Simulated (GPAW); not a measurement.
## Optical response of AlAs

Aim: the dielectric function of AlAs, and the optical constants that follow from it.

Method: DFT, PBE, plane-wave PAW (GPAW data sets), scalar-relativistic, RPA, optical limit, in GPAW 26.7.0.

### 1. Starting point

It takes space group F-43m (No. 216, cubic). Conventional cell: a = 5.661 Å, b = 5.661 Å, c = 5.661 Å, α = 90.00°, β = 90.00°, γ = 90.00°. Nearest to As lie 4 Al at 2.45 Å. Nearest to Al lie 4 As at 2.45 Å. Farther neighbours are not listed.

Structure file:

```cif
data_structure
_symmetry_space_group_name_H-M 'P 1'
_symmetry_Int_Tables_number 1
_cell_length_a 4.0028
_cell_length_b 4.0028
_cell_length_c 4.0028
_cell_angle_alpha 60.000
_cell_angle_beta 60.000
_cell_angle_gamma 60.000
_cell_volume 45.35
loop_
_atom_site_label
_atom_site_type_symbol
_atom_site_fract_x
_atom_site_fract_y
_atom_site_fract_z
_atom_site_occupancy
As1 As 0.75000 0.75000 0.75000 1
Al2 Al 0.00000 0.00000 0.00000 1
```

### 2. Dielectric function, RPA

Local fields let the induced charge screen the field inside the cell, which as a rule lowers ε, most along directions where the density is uneven.

df.py

```python
from gpaw.response.df import DielectricFunction

df = DielectricFunction('full.gpw', frequencies={'type': 'nonlinear', 'domega0': 0.03, 'omega2': 8},
                        ecut=50,
                        eta=0.12,
                        nbands=31,
                        txt='df.txt')
for direction in ['x']:
    df.get_dielectric_function(xc='RPA', direction=direction, filename=f'df_{direction}.csv')
```

On the command line:

```
> OMP_NUM_THREADS=1 python df.py
```

Numbers of over 12 decimals in the logs are rounded to 6 here.

Output:

```text
Using integrator: PointIntegrator
NonLinearFrequencyDescriptor(from 0.000 to 51.018 eV, 468 points)
Nonperiodic BCs:  [False False False]
Using integrator: PointIntegrator
NonLinearFrequencyDescriptor(from 0.000 to 51.018 eV, 468 points)
Nonperiodic BCs:  [False False False]

Calculating chi0 body with:
    Ground state adapter containing:
    Number of spins: 1
    Number of kpoints: 1331
    Number of irreducible kpoints: 56
    Number of completely occupied states: 4
    Number of partially occupied states: 4

    Linear response parametrization:
    q_c: [0.0, 0.0, 0.0]
    Number of frequency points: 468
    Planewave cutoff: 50.0
    Number of bands: 31
    Number of planewaves: 27
    Broadening (eta): 0.12

Integrating chi0 body.

Symmetries of q_c:
    Direct symmetries (Uq -> q): 24
    Indirect symmetries (TUq -> q): 24
In total 48 allowed symmetries.

56 groups of equivalent kpoints. 95.792637% reduction.

Integral kind: spectral function

Calculating chi0 optical extensions with:
    Ground state adapter containing:
    Number of spins: 1
    Number of kpoints: 1331
    Number of irreducible kpoints: 56
    Number of completely occupied states: 4
    Number of partially occupied states: 4

    Linear response parametrization:
    Number of frequency points: 468
    Planewave cutoff: 50.0
    Number of bands: 31
    Number of planewaves: 27
    Broadening (eta): 0.12
Integrating chi0 head and wings.

Symmetries of q_c:
    Direct symmetries (Uq -> q): 24
    Indirect symmetries (TUq -> q): 24
In total 48 allowed symmetries.

56 groups of equivalent kpoints. 95.792637% reduction.

Integral kind: spectral function wings
```

It took 5.7 s on 1 thread of Arm Neoverse V2, shared host; peak memory 0.21 GiB.

Read-outs, printed or worked out from the files:

* electronic dielectric constant ε∞, mean over x, y and z (by symmetry where fewer were run): 8.819
* main peak of Im epsilon, first axis: 4.254 eV

Values under the direct gap are tails of Lorentzian lines. Im ε, E ∥ x against photon energy; read off at these points:

```
photon energy (eV)  Im ε, E ∥ x
              0.00            0
              0.50       0.0547
              1.00        0.124
              1.50        0.246
              2.00        0.994
              2.50         1.40
              3.00         7.71
              3.50         11.0
              4.00         17.6
              4.24         24.8
              4.50         16.9
              5.00         14.6
              5.50         12.6
              6.00         5.60
              6.50         5.24
              7.00         4.90
              7.50         3.33
              8.00         3.04
              8.50         2.07
              9.00         2.13
              9.50         1.49
             10.00         1.84
             10.50         1.09
             11.00         1.04
             11.50        0.620
             12.00        0.664
             12.50        0.452
             13.00        0.433
             13.50        0.327
```

Re ε, E ∥ x against photon energy:

photon energy (eV), Re ε, E ∥ x and a bar from the least value:
```
      0.0        8.8 ####################
      0.5        8.9 ####################
      1.0        9.3 #####################
      1.5       10.0 ######################
      2.0       11.4 ########################
      2.5       13.7 ###########################
      3.0       15.6 ##############################
      3.5       15.6 ##############################
      4.0       12.9 ##########################
      4.5       -3.2 ###
      5.0       -1.3 ######
      5.5       -5.3 
      6.0       -3.9 ##
      6.5       -4.3 #
      7.0       -2.7 ####
      7.5       -2.8 ####
      8.0       -3.2 ###
      8.5       -2.0 #####
      9.0       -1.7 #####
      9.5       -1.8 #####
     10.0       -1.6 #####
     10.5       -1.4 ######
     11.0       -1.1 ######
     11.5       -1.1 ######
     12.0       -0.8 ######
     12.5       -0.7 #######
     13.0       -0.5 #######
     13.5       -0.3 #######
```

The reflectivity at normal incidence, E ∥ x has structure finer than the step of the table below, so its rows give means over 0.25 eV, whole bins alone (the curve runs from 0 to 14.0 eV). Peaks (eV: height): 4.380: 55.6, 5.665: 61.5, 6.494: 55.5, 8.269: 56.8, 10.306: 56.9, 11.479: 59.2, 12.504: 55.5.

The reflectivity at normal incidence, E ∥ x by photon energy; means over each step:

```
photon energy (eV)  reflectivity at normal incidence, E ∥ x (%)
              0.25                                         24.7
              0.50                                         24.9
              0.75                                         25.2
              1.00                                         25.6
              1.25                                         26.2
              1.50                                         27.1
              1.75                                         28.2
              2.00                                         29.4
              2.25                                         30.4
              2.50                                         33.2
              2.75                                         35.9
              3.00                                         38.1
              3.25                                         36.8
              3.50                                         40.7
              3.75                                         42.7
              4.00                                         46.8
              4.25                                         53.5
              4.50                                         54.0
              4.75                                         46.4
              5.00                                         50.2
              5.25                                         50.8
              5.50                                         56.3
              5.75                                         59.4
              6.00                                         52.6
              6.25                                         48.5
              6.50                                         53.8
              6.75                                         49.0
              7.00                                         47.2
              7.25                                         52.4
              7.50                                         50.2
              7.75                                         47.3
              8.00                                         54.4
              8.25                                         56.3
              8.50                                         50.1
              8.75                                         46.5
              9.00                                         45.1
              9.25                                         50.0
              9.50                                         51.8
              9.75                                         44.7
             10.00                                         45.5
             10.25                                         55.3
             10.50                                         53.1
             10.75                                         53.4
             11.00                                         46.8
             11.25                                         52.5
             11.50                                         57.8
             11.75                                         50.5
             12.00                                         49.7
             12.25                                         51.8
             12.50                                         54.3
             12.75                                         49.6
             13.00                                         49.2
             13.25                                         49.7
             13.50                                         45.4
             13.75                                         38.4
```

The refractive index n and extinction k by photon energy:

```csv
photon energy (eV),n,k
0.0,2.97,0
0.5,2.99,0.00915
1.0,3.05,0.0204
1.5,3.17,0.0389
2.0,3.38,0.147
2.5,3.71,0.188
3.0,4.06,0.950
3.5,4.17,1.32
4.0,4.16,2.11
4.5,2.64,3.19
5.0,2.59,2.83
5.5,2.05,3.08
6.0,1.21,2.32
6.5,1.11,2.35
7.0,1.20,2.04
7.5,0.883,1.88
8.0,0.783,1.94
8.5,0.660,1.57
9.0,0.714,1.49
9.5,0.521,1.43
10.0,0.652,1.41
10.5,0.436,1.25
11.0,0.463,1.13
11.5,0.289,1.07
12.0,0.344,0.965
12.5,0.261,0.867
13.0,0.283,0.764
13.5,0.267,0.613
```

Values under the direct gap are tails of Lorentzian lines. The Im ε, E ∥ x by photon energy; read off at these points:

| photon energy (eV) | without local fields | with local fields |
| --- | --- | --- |
| 0.00 | 0 | 0 |
| 0.50 | 0.0625 | 0.0547 |
| 1.00 | 0.142 | 0.124 |
| 1.50 | 0.278 | 0.246 |
| 2.00 | 1.04 | 0.994 |
| 2.50 | 1.54 | 1.40 |
| 3.00 | 8.45 | 7.71 |
| 3.50 | 12.8 | 11.0 |
| 4.00 | 22.3 | 17.6 |
| 4.24 | 30.2 | 24.8 |
| 4.50 | 18.7 | 16.9 |
| 4.93 | 17.6 | 14.5 |
| 5.00 | 17.3 | 14.6 |
| 5.50 | 13.6 | 12.6 |
| 6.00 | 6.46 | 5.60 |
| 6.50 | 5.31 | 5.24 |
| 7.00 | 5.24 | 4.90 |
| 7.50 | 3.52 | 3.33 |
| 8.00 | 2.65 | 3.04 |
| 8.50 | 2.10 | 2.07 |
| 9.00 | 2.04 | 2.13 |
| 9.50 | 1.32 | 1.49 |
| 10.00 | 1.44 | 1.84 |
| 10.50 | 0.869 | 1.09 |
| 11.00 | 0.881 | 1.04 |
| 11.50 | 0.491 | 0.620 |
| 12.00 | 0.549 | 0.664 |
| 12.50 | 0.373 | 0.452 |
| 13.00 | 0.368 | 0.433 |
| 13.50 | 0.321 | 0.327 |

Optical constants at common wavelengths, from n + ik = √ε:

```
wavelength (nm)     n      k  R (%)     1/α
           1550  3.02  0.015   25.2  8.0 µm
           1064  3.08  0.025   26.0  3.4 µm
            633  3.37  0.122   29.4  414 nm
            532  3.52  0.131   31.1  324 nm
            450  3.90  0.517   35.8   69 nm
            405  3.94  1.066   38.3   30 nm
            248  2.59  2.831   50.5  7.0 nm
```

Below the direct gap, k and the depth come from the tails of the Lorentzian lines, not from transitions.

Rows near the edge hang on the gap, which this functional as a rule makes too small, and phonon-assisted absorption is left out.

### 3. Results

```json
{"electronic dielectric constant ε∞, mean over x, y and z (by symmetry where fewer were run) (RPA)": "8.82", "main peak of Im epsilon, first axis": "4.25 eV"}
```

**Reading.** At this level (PBE, RPA) AlAs has ε∞ = 8.82 and n = 3.02 at 1550 nm, and Im ε peaks at 4.3 eV. Local fields change the static value along x from 9.86 to 8.82 (-11 %). Distinct maxima of Im ε, read by a parabola through the highest points, lie at 3.07 eV (8.4), 4.25 eV (25), 4.98 eV (15) and 5.46 eV (13). Excitons and phonon-assisted transitions are missing; PBE gaps are as a rule too small, which pulls the onset down and ε∞ up. The sum runs over mesh points, so small or evenly spaced maxima can still be ripples of the mesh.

[Machine, clock and banner lines and Python warnings are left out of the logs.]

[Logs are printed without paths, hosts, clocks, repeated set-up lines and the standing remarks that a program may print on its own settings, such as how far it seeks lower states.]

[Hosts, paths, dates, database ids (printed as entryN), source tags and the programs' standing remarks are cut or masked in the printed files.]
